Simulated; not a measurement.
# Preparing Na2WO4 (Fd-3m) as a host crystal

Aim: the runs on the perfect crystal Na2WO4 (Fd-3m) that a defect calculation needs first.

Method: plane-wave PAW DFT, PBEsol; relaxation of the defect-free supercell from random displacements, a test of the host's stability; PAW set soft_1.

### 1. The structure

The cell holds 56 atoms: 16 Na, 8 W and 32 O. Its edges and angles: a = 9.109 Å, b = 9.109 Å, c = 9.109 Å, α = 90.0°, β = 90.0°, γ = 90.0°.

### 2. Defect free supercell relaxed from displaced atoms

The input displaces the atoms at random before the relaxation, so that it can leave a symmetric saddle if there is one.

pristine.rattled/input.yaml

```yaml
crystal:
  lattice:
    - [9.1088235885, 0.0, 0.0]
    - [0.0, 9.1088235885, 0.0]
    - [0.0, 0.0, 9.1088235885]
  atoms:
    - { symbol: Na, position: [0.125, 0.375, 0.375] }
    - { symbol: Na, position: [0.125, 0.875, 0.875] }
    - { symbol: Na, position: [0.625, 0.375, 0.875] }
    - { symbol: Na, position: [0.625, 0.875, 0.375] }
    - { symbol: Na, position: [0.375, 0.125, 0.375] }
    - { symbol: Na, position: [0.375, 0.625, 0.875] }
    - { symbol: Na, position: [0.875, 0.125, 0.875] }
    - { symbol: Na, position: [0.875, 0.625, 0.375] }
    - { symbol: Na, position: [0.375, 0.375, 0.125] }
    - { symbol: Na, position: [0.375, 0.875, 0.625] }
    - { symbol: Na, position: [0.875, 0.375, 0.625] }
    - { symbol: Na, position: [0.875, 0.875, 0.125] }
    - { symbol: Na, position: [0.125, 0.125, 0.125] }
    - { symbol: Na, position: [0.125, 0.625, 0.625] }
    - { symbol: Na, position: [0.625, 0.125, 0.625] }
    - { symbol: Na, position: [0.625, 0.625, 0.125] }
    - { symbol: W, position: [0.25, 0.25, 0.75] }
    - { symbol: W, position: [0.25, 0.75, 0.25] }
    - { symbol: W, position: [0.75, 0.25, 0.25] }
    - { symbol: W, position: [0.75, 0.75, 0.75] }
    - { symbol: W, position: [0.0, 0.0, 0.5] }
    - { symbol: W, position: [0.0, 0.5, 0.0] }
    - { symbol: W, position: [0.5, 0.0, 0.0] }
    - { symbol: W, position: [0.5, 0.5, 0.5] }
    - { symbol: O, position: [0.3632761166, 0.1367238834, 0.6367238834] }
    - { symbol: O, position: [0.3632761166, 0.6367238834, 0.1367238834] }
    - { symbol: O, position: [0.8632761166, 0.1367238834, 0.1367238834] }
    - { symbol: O, position: [0.8632761166, 0.6367238834, 0.6367238834] }
    - { symbol: O, position: [0.1367238834, 0.3632761166, 0.6367238834] }
    - { symbol: O, position: [0.1367238834, 0.8632761166, 0.1367238834] }
    - { symbol: O, position: [0.6367238834, 0.3632761166, 0.1367238834] }
    - { symbol: O, position: [0.6367238834, 0.8632761166, 0.6367238834] }
    - { symbol: O, position: [0.1367238834, 0.1367238834, 0.8632761166] }
    - { symbol: O, position: [0.1367238834, 0.6367238834, 0.3632761166] }
    - { symbol: O, position: [0.6367238834, 0.1367238834, 0.3632761166] }
    - { symbol: O, position: [0.6367238834, 0.6367238834, 0.8632761166] }
    - { symbol: O, position: [0.3632761166, 0.3632761166, 0.8632761166] }
    - { symbol: O, position: [0.3632761166, 0.8632761166, 0.3632761166] }
    - { symbol: O, position: [0.8632761166, 0.3632761166, 0.3632761166] }
    - { symbol: O, position: [0.8632761166, 0.8632761166, 0.8632761166] }
    - { symbol: O, position: [0.3867238834, 0.1132761166, 0.1132761166] }
    - { symbol: O, position: [0.3867238834, 0.6132761166, 0.6132761166] }
    - { symbol: O, position: [0.8867238834, 0.1132761166, 0.6132761166] }
    - { symbol: O, position: [0.8867238834, 0.6132761166, 0.1132761166] }
    - { symbol: O, position: [0.1132761166, 0.3867238834, 0.1132761166] }
    - { symbol: O, position: [0.1132761166, 0.8867238834, 0.6132761166] }
    - { symbol: O, position: [0.6132761166, 0.3867238834, 0.6132761166] }
    - { symbol: O, position: [0.6132761166, 0.8867238834, 0.1132761166] }
    - { symbol: O, position: [0.1132761166, 0.1132761166, 0.3867238834] }
    - { symbol: O, position: [0.1132761166, 0.6132761166, 0.8867238834] }
    - { symbol: O, position: [0.6132761166, 0.1132761166, 0.8867238834] }
    - { symbol: O, position: [0.6132761166, 0.6132761166, 0.3867238834] }
    - { symbol: O, position: [0.3867238834, 0.3867238834, 0.3867238834] }
    - { symbol: O, position: [0.3867238834, 0.8867238834, 0.8867238834] }
    - { symbol: O, position: [0.8867238834, 0.3867238834, 0.8867238834] }
    - { symbol: O, position: [0.8867238834, 0.8867238834, 0.3867238834] }
basis:
  ecutwfc: 420
  xc_grid: 2
hamiltonian:
  xc: pbesol
  pseudopotentials: { kind: paw, paw: { folder: soft_1 }, xc_functional: pbe }
kpoints:
  mp_grid: { grid: [1, 1, 1] }
scf:
  occupations: { method: fermi_dirac, width: 0.01 }
  max_iter: 80
output:
  forces: true
relax:
  f_tol: 0.01
  max_steps: 120
  random_displacement: { amplitude: 0.08, seed: 3720 }
checkpoint:
  write: "../pristine.rattled.run"
  compress: false
  write_wavefunctions: false
  write_every: 100000
```

On the command line:

```sh
$ dft run input.yaml --threads 4 --pin off --max-ram 7536MiB --backend cpu --events-out ev --progress --plain --runs-dir out
```

Numbers of over 12 decimals in the logs are rounded to 6 here.

The program printed:

```text
[... repeated set-up lines and file paths are left out, and long positions are rounded to six places ...]
Engine: dft, aarch64-unknown-linux-gnu
Pseudopotentials: kind: paw
Pseudopotential: Na, paw, valence charge 9, recommended cutoff 420 eV (normal), soft_1/Na.paw
Pseudopotential: W, paw, valence charge 14, recommended cutoff 420 eV (normal), soft_1/W.paw
Pseudopotential: O, paw, valence charge 6, recommended cutoff 420 eV (normal), soft_1/O.paw
Functional definition: PBEsol
  exchange = pbesol_x
  correlation = pbesol_c
Crystal: 56 atoms, lattice volume = 755.765 Å³
Basis set: ecut = 420 eV, 14771 PW (Γ), exchange–correlation on 128×128×128 points (8 copies of the dense FFT grid, shifted against one another)
Bands: 280, of which v1, the nominal top of the filled ones, is band 224 counted from 1 (223 counted from 0)
Symmetry: 1 space group operations
k-points: 1
Non-local potential: Na, projectors of the file, l = 0: 3, l = 1: 2, l = 2: 1
Non-local potential: W, projectors of the file, l = 0: 3, l = 1: 2, l = 2: 2, l = 3: 1
Non-local potential: O, projectors of the file, l = 0: 2, l = 1: 2, l = 2: 1
PAW form: soft (Blöchl's): semilocal exchange-correlation on the pseudo side does not see the compensation charge
PAW frozen core: Na, regenerated for the run's functional, and the local potential with it (the file was generated under x = pbe(κ = 0.804, μ = 0.219515), c = pbe(β = 0.066725))
PAW frozen core: W, regenerated for the run's functional, and the local potential with it (the file was generated under x = pbe(κ = 0.804, μ = 0.219515), c = pbe(β = 0.066725))
PAW frozen core: O, regenerated for the run's functional, and the local potential with it (the file was generated under x = pbe(κ = 0.804, μ = 0.219515), c = pbe(β = 0.066725))
PAW one-centre angular grid: Na, 110 points (default); XC on 64 Gauss nodes
PAW one-centre angular grid: W, 590 points (default); XC on 64 Gauss nodes
PAW one-centre angular grid: O, 110 points (default); XC on 64 Gauss nodes
Initial density: superposition of atomic densities (chi_scale 0.1, normalization cell, long waves kept (reshape's long-wave potential 0.18 eV rms))
Initial wavefunctions: pseudopotential atomic-orbital guess
Functional: x = pbesol(κ = 0.804, μ = 0.123457), c = pbesol(β = 0.046)
SCF iter   1: F=—  HF=-123697.821743 eV  |F-HF|=—  |Δ(HF+E_count)|=         —  Δρ=1.05e-1  dr2=1.34e2  ethr=3.10e-3  ⟨swp⟩=6.0  Hψ=980  notcnv=0
preconditioner: auto → Resta (q_TF=auto, 2.501 Å⁻¹)  ε∞=3.8  [insulator: Δε(μ)=4.350 eV  Ē_g=13.017 eV  σ=0.010 eV  W_gap=1.00  n_scr=202 (ndim 8)  ℏωp=21.6 eV  f_vac=0.000  D(μ)=0.00/eV (n_scr^D=0)  ε∞_Penn≈3.8]
SCF iter   2: F=—  HF=-123667.119752 eV  |F-HF|=—  |Δ(HF+E_count)|=    3.07e1  Δρ=4.58e-2  dr2=3.30e1  ethr=3.10e-3  ⟨swp⟩=3.0  Hψ=556  notcnv=0  defer=47
SCF iter   3: F=—  HF=-123658.129425 eV  |F-HF|=—  |Δ(HF+E_count)|=    8.99e0  Δρ=9.43e-3  dr2=9.78e-1  ethr=3.10e-3  ⟨swp⟩=4.0  Hψ=752  notcnv=0  defer=47
SCF iter   4: F=—  HF=-123657.870496 eV  |F-HF|=—  |Δ(HF+E_count)|=   2.59e-1  Δρ=3.47e-3  dr2=1.06e-1  ethr=2.18e-4  ⟨swp⟩=3.0  Hψ=339  notcnv=0  defer=47
SCF iter   5: F=—  HF=-123657.869198 eV  |F-HF|=—  |Δ(HF+E_count)|=   1.30e-3  Δρ=6.72e-4  dr2=3.34e-3  ethr=2.37e-5  ⟨swp⟩=4.0  Hψ=459  notcnv=0  defer=47
SCF iter   6: F=—  HF=-123657.870279 eV  |F-HF|=—  |Δ(HF+E_count)|=   1.08e-3  Δρ=2.31e-4  dr2=3.62e-4  ethr=7.46e-7  ⟨swp⟩=2.0  Hψ=442  notcnv=0  defer=47
SCF iter   7: F=—  HF=-123657.873665 eV  |F-HF|=—  |Δ(HF+E_count)|=   3.39e-3  Δρ=5.09e-5  dr2=2.41e-5  ethr=8.08e-8  ⟨swp⟩=2.0  Hψ=496  notcnv=0  defer=47
SCF iter   8: F=-123657.873672 eV  HF=-123657.873673 eV  |F-HF|=7.18e-7  |Δ(HF+E_count)|=   7.97e-6  Δρ=1.94e-5  dr2=1.96e-6  ethr=5.58e-10  ⟨swp⟩=4.0  Hψ=948  notcnv=0
SCF 1 converged in 8 iterations: F = -123657.873672 eV  dr2 = 1.96e-6
  greatest PAW one-centre occupation: 1.000 electrons in one spin orbital (limit 2), on the W atom at site 18 (counted from 0), in its partial waves of l = 0
relax step   1: F+E_penalty+E_count = -123657.87367210 eV  Δ(F+E_penalty+E_count) = +0.000e0 eV  max|allowed force component| = 7.410e0 eV/Å  Δτ_max = 0.0000 Å  (8 SCF iters, dr2 threshold 2.50e-6 eV, accepted)
[... the SCF cycles and remarks between the steps are left out from here to the last step ...]
relax step   2: F+E_penalty+E_count = -123661.13552513 eV  Δ(F+E_penalty+E_count) = -3.262e0 eV  max|allowed force component| = 9.947e-1 eV/Å  Δτ_max = 0.1518 Å  (7 SCF iters, dr2 threshold 1.00e-4 eV, accepted)
relax step   3: F+E_penalty+E_count = -123661.39864408 eV  Δ(F+E_penalty+E_count) = -2.631e-1 eV  max|allowed force component| = 2.143e-2 eV/Å  Δτ_max = 0.0956 Å  (7 SCF iters, dr2 threshold 6.18e-5 eV, accepted)
relax step   4: F+E_penalty+E_count = -123661.39864484 eV  Δ(F+E_penalty+E_count) = -7.603e-7 eV  max|allowed force component| = 2.147e-2 eV/Å  Δτ_max = 0.0000 Å  (5 SCF iters, accepted)
SCF iter   1: F=—  HF=-123661.389346 eV  |F-HF|=—  |Δ(HF+E_count)|=         —  Δρ=7.24e-4  dr2=2.70e-3  ethr=6.38e-6  ⟨swp⟩=5.0  Hψ=484  notcnv=0  defer=45
SCF iter   2: F=—  HF=-123661.388740 eV  |F-HF|=—  |Δ(HF+E_count)|=   6.06e-4  Δρ=4.11e-4  dr2=7.44e-4  ethr=6.02e-7  ⟨swp⟩=1.0  Hψ=322  notcnv=0  defer=45
SCF iter   3: F=—  HF=-123661.388532 eV  |F-HF|=—  |Δ(HF+E_count)|=   2.08e-4  Δρ=2.06e-4  dr2=2.86e-4  ethr=1.66e-7  ⟨swp⟩=2.0  Hψ=344  notcnv=0  defer=45
SCF iter   4: F=—  HF=-123661.388471 eV  |F-HF|=—  |Δ(HF+E_count)|=   6.10e-5  Δρ=2.75e-5  dr2=3.34e-6  ethr=6.37e-8  ⟨swp⟩=2.0  Hψ=411  notcnv=0  defer=45
SCF iter   5: F=—  HF=-123661.399336 eV  |F-HF|=—  |Δ(HF+E_count)|=   1.09e-2  Δρ=3.04e-5  dr2=6.37e-6  ethr=7.46e-10  ⟨swp⟩=3.0  Hψ=461  notcnv=0  defer=45
SCF iter   6: F=—  HF=-123661.399336 eV  |F-HF|=—  |Δ(HF+E_count)|=   2.95e-7  Δρ=1.15e-5  dr2=1.08e-6  ethr=7.46e-10  ⟨swp⟩=2.0  Hψ=360  notcnv=0  defer=45
SCF iter   7: F=—  HF=-123661.399337 eV  |F-HF|=—  |Δ(HF+E_count)|=   6.46e-7  Δρ=9.91e-6  dr2=7.44e-7  ethr=2.42e-10  ⟨swp⟩=2.0  Hψ=450  notcnv=0  defer=45
SCF iter   8: F=-123661.399336 eV  HF=-123661.399336 eV  |F-HF|=1.78e-8  |Δ(HF+E_count)|=   1.35e-7  Δρ=1.74e-6  dr2=3.73e-8  ethr=2.23e-11  ⟨swp⟩=2.0  Hψ=858  notcnv=0
SCF 5 converged in 8 iterations: F = -123661.399336 eV  dr2 = 3.73e-8
relax step   5: F+E_penalty+E_count = -123661.39933648 eV  Δ(F+E_penalty+E_count) = -6.916e-4 eV  max|allowed force component| = 7.448e-4 eV/Å  Δτ_max = 0.0076 Å  (8 SCF iters, accepted)
SCF converged after 8 iterations
Free energy (F): -123661.399336 eV
Harris-Foulkes:  -123661.399336 eV  (|F-HF|=1.78e-8)
Internal energy: -123661.399336 eV  (E = F + TS)
E sigma→0 (E₀):  -123661.399336 eV
Fermi energy:    6.765129 eV
--- Per-component energies (eV) ---
  E_band       = -5850.759533
  E_kinetic    = 10524.646067
  E_local      = -42100.577747  (includes V_loc(G=0)·N_el)
  E_nonlocal   = 5973.263667
  E_hartree    = 14742.104553
  E_xc         = -4954.323833
  E_vxc        = -5478.673643  (∫ρ·V_xc dr)
  E_paw        = -77162.036086  (= ΣΔE_a)
  E_vpaw       = -4253.661173  (= ΣTr[D̂ρ^β])
  E_aug_tail   = 0.027307  (compensation charges beyond the density's cutoff)
  E_ewald      = -30688.282440
  E_core_change = 3.779176  (= ΣΔE_core)
  E_smearing   = -0.000000  (= −TS)
  E_closure    = 0.000000  (closes the sum)
  Σ components = -123661.399336   (vs F -123661.399336, Δ=0.00e0)
--- Forces (eV/Å), atoms counted from 1 ---
  atom   1  Na    -0.00028353     0.00001308    -0.00062136
  atom   2  Na    -0.00005593     0.00003178     0.00040586
  atom   3  Na     0.00001778     0.00028244    -0.00048704
  atom   4  Na     0.00006820     0.00006577     0.00074130
  atom   5  Na     0.00017055     0.00024425    -0.00008279
  atom   6  Na    -0.00006540    -0.00015138    -0.00033443
  atom   7  Na    -0.00022294    -0.00025306     0.00046706
  atom   8  Na    -0.00035265    -0.00027011     0.00032102
  atom   9  Na     0.00018185     0.00001522    -0.00061487
  atom  10  Na     0.00011231     0.00015778     0.00008540
  atom  11  Na     0.00010518    -0.00027071    -0.00007664
  atom  12  Na     0.00022654    -0.00040896     0.00054523
  atom  13  Na     0.00010974    -0.00035816     0.00019813
  atom  14  Na    -0.00017590    -0.00008139     0.00009270
  atom  15  Na     0.00002157    -0.00002724     0.00004307
  atom  16  Na    -0.00013604     0.00014058     0.00003534
  atom  17  W     -0.00007979    -0.00015807    -0.00016030
  atom  18  W      0.00012445     0.00018501    -0.00020681
  atom  19  W     -0.00016060     0.00022706     0.00032023
  atom  20  W      0.00024572    -0.00023252     0.00016544
  atom  21  W     -0.00017325    -0.00030813    -0.00036411
  atom  22  W      0.00027354    -0.00016095    -0.00000366
  atom  23  W      0.00049159     0.00005447    -0.00023811
  atom  24  W     -0.00022640     0.00014325    -0.00002830
  atom  25  O      0.00013335    -0.00010726    -0.00016206
  atom  26  O      0.00004584     0.00004650    -0.00011046
  atom  27  O      0.00000563     0.00007766     0.00012232
  atom  28  O     -0.00008335     0.00001781     0.00027800
  atom  29  O     -0.00001619    -0.00026660    -0.00021120
  atom  30  O      0.00032690    -0.00003297    -0.00002681
  atom  31  O      0.00001986    -0.00011490     0.00017407
  atom  32  O      0.00019587    -0.00014086     0.00035466
  atom  33  O      0.00020745    -0.00000915    -0.00027756
  atom  34  O     -0.00008400     0.00017146    -0.00017819
  atom  35  O     -0.00010969     0.00000471     0.00002531
  atom  36  O     -0.00004289    -0.00004776     0.00020365
  atom  37  O     -0.00011487    -0.00001346    -0.00040254
  atom  38  O      0.00003497    -0.00014748     0.00006896
  atom  39  O     -0.00035472    -0.00003197     0.00000929
  atom  40  O      0.00018307    -0.00001603     0.00017582
  atom  41  O     -0.00004570     0.00021574     0.00008870
  atom  42  O     -0.00022494     0.00019249     0.00009761
  atom  43  O     -0.00049555     0.00008907    -0.00001099
  atom  44  O      0.00011375    -0.00012013    -0.00023733
  atom  45  O      0.00002516     0.00003633    -0.00028285
  atom  46  O     -0.00032990    -0.00007386     0.00021965
  atom  47  O     -0.00030257     0.00048757    -0.00015945
  atom  48  O      0.00001781     0.00022317    -0.00017822
  atom  49  O     -0.00023106    -0.00024351     0.00006965
  atom  50  O      0.00010155     0.00008286     0.00008012
  atom  51  O      0.00008720     0.00031987     0.00000885
  atom  52  O     -0.00012802     0.00022214    -0.00008645
  atom  53  O     -0.00014425     0.00006409    -0.00001439
  atom  54  O      0.00053881     0.00031830    -0.00010111
  atom  55  O      0.00020066    -0.00003707    -0.00026641
  atom  56  O      0.00011925     0.00007093     0.00033258
  max |Σ_I F_I| component: 1.94e-4 eV/Å
--- Relaxed structure (5 steps of the walk, 5 accepted, 0 SCFs on fresh bases) ---
  F+E_penalty+E_count = -123661.39933648 eV   max|allowed force component| = 7.448e-4 eV/Å
  atoms:
    - { symbol: Na, position: [0.125693, 0.374308, 0.376288] }
    - { symbol: Na, position: [0.125653, 0.874315, 0.876214] }
    - { symbol: Na, position: [0.625652, 0.374280, 0.876260] }
    - { symbol: Na, position: [0.625669, 0.874290, 0.376187] }
    - { symbol: Na, position: [0.375670, 0.124284, 0.376248] }
    - { symbol: Na, position: [0.375661, 0.624302, 0.876261] }
    - { symbol: Na, position: [0.875670, 0.124332, 0.876199] }
    - { symbol: Na, position: [0.875702, 0.624330, 0.376203] }
    - { symbol: Na, position: [0.375656, 0.374300, 0.126287] }
    - { symbol: Na, position: [0.375675, 0.874294, 0.626233] }
    - { symbol: Na, position: [0.875667, 0.374341, 0.626237] }
    - { symbol: Na, position: [0.875642, 0.874337, 0.126182] }
    - { symbol: Na, position: [0.125653, 0.124327, 0.126234] }
    - { symbol: Na, position: [0.125685, 0.624322, 0.626239] }
    - { symbol: Na, position: [0.625678, 0.124297, 0.626219] }
    - { symbol: Na, position: [0.625673, 0.624286, 0.126224] }
    - { symbol: W, position: [0.250667, 0.249321, 0.751273] }
    - { symbol: W, position: [0.250662, 0.749299, 0.251245] }
    - { symbol: W, position: [0.750678, 0.249303, 0.251218] }
    - { symbol: W, position: [0.750659, 0.749321, 0.751193] }
    - { symbol: W, position: [0.000690, -0.000673, 0.501218] }
    - { symbol: W, position: [0.000650, 0.499327, 0.001246] }
    - { symbol: W, position: [0.500640, -0.000722, 0.001234] }
    - { symbol: W, position: [0.500697, 0.499277, 0.501250] }
    - { symbol: O, position: [0.363919, 0.136061, 0.638006] }
    - { symbol: O, position: [0.363926, 0.636037, 0.137991] }
    - { symbol: O, position: [0.863924, 0.136045, 0.137942] }
    - { symbol: O, position: [0.863932, 0.636068, 0.637938] }
    - { symbol: O, position: [0.137413, 0.362594, 0.638019] }
    - { symbol: O, position: [0.137392, 0.862550, 0.137986] }
    - { symbol: O, position: [0.637408, 0.362566, 0.137971] }
    - { symbol: O, position: [0.637394, 0.862575, 0.637927] }
    - { symbol: O, position: [0.137396, 0.136058, 0.864520] }
    - { symbol: O, position: [0.137419, 0.636034, 0.364518] }
    - { symbol: O, position: [0.637422, 0.136039, 0.364478] }
    - { symbol: O, position: [0.637410, 0.636057, 0.864458] }
    - { symbol: O, position: [0.363929, 0.362566, 0.864547] }
    - { symbol: O, position: [0.363925, 0.862566, 0.364495] }
    - { symbol: O, position: [0.863946, 0.362556, 0.364476] }
    - { symbol: O, position: [0.863913, 0.862589, 0.864450] }
    - { symbol: O, position: [0.387396, 0.112548, 0.114498] }
    - { symbol: O, position: [0.387437, 0.612540, 0.614505] }
    - { symbol: O, position: [0.887439, 0.112585, 0.614487] }
    - { symbol: O, position: [0.887392, 0.612600, 0.114497] }
    - { symbol: O, position: [0.113907, 0.386076, 0.114517] }
    - { symbol: O, position: [0.113952, 0.886059, 0.614469] }
    - { symbol: O, position: [0.613953, 0.386013, 0.614513] }
    - { symbol: O, position: [0.613904, 0.886014, 0.114488] }
    - { symbol: O, position: [0.113952, 0.112594, 0.387965] }
    - { symbol: O, position: [0.113910, 0.612575, 0.887975] }
    - { symbol: O, position: [0.613906, 0.112526, 0.887970] }
    - { symbol: O, position: [0.613953, 0.612533, 0.387983] }
    - { symbol: O, position: [0.387430, 0.386019, 0.387995] }
    - { symbol: O, position: [0.387368, 0.886022, 0.887980] }
    - { symbol: O, position: [0.887386, 0.386063, 0.887995] }
    - { symbol: O, position: [0.887425, 0.886080, 0.387950] }
```

Run time: 84 s. Hardware: 4 threads of Arm Neoverse N1, shared host; peak memory 0.94 GiB.

Relaxation path:

| step | energy less that of the first step (eV) | largest force component (eV/Å) |
| --- | --- | --- |
| 1 | 0.0000 | 7.4096 |
| 2 | -3.2619 | 0.9947 |
| 3 | -3.5250 | 0.0214 |
| 4 | -3.5250 | 0.0215 |
| 5 | -3.5257 | 0.0007 |

The relaxation ends 63 meV an atom lower than the displaced start, with a largest force component of 7.5e-4 eV/Å.

### 3. Results

* symmetric supercell less the displaced and relaxed one: 0.000 eV

What this shows: The energy fell by 3.526 eV from the randomly displaced start; the atoms end within 0.005 Å of the sites as typed, once the mean shift is taken out. The displaced cell ends within 0.01 eV of the symmetric one, so no lower structure shows in this supercell. All at zero temperature.

[Logs are printed without paths, hosts, clocks, repeated set-up lines and the standing remarks that a program may print on its own settings, such as how far it seeks lower states.]

[Hosts, paths, dates, database ids (printed as entryN), source tags and the programs' standing remarks are cut or masked in the printed files.]

[Runs of the host that timed out are not shown.]

[For some hosts the program warned that the k-mesh of the response run may be too coarse for force constants and the static dielectric constant; such warnings are not always shown.]
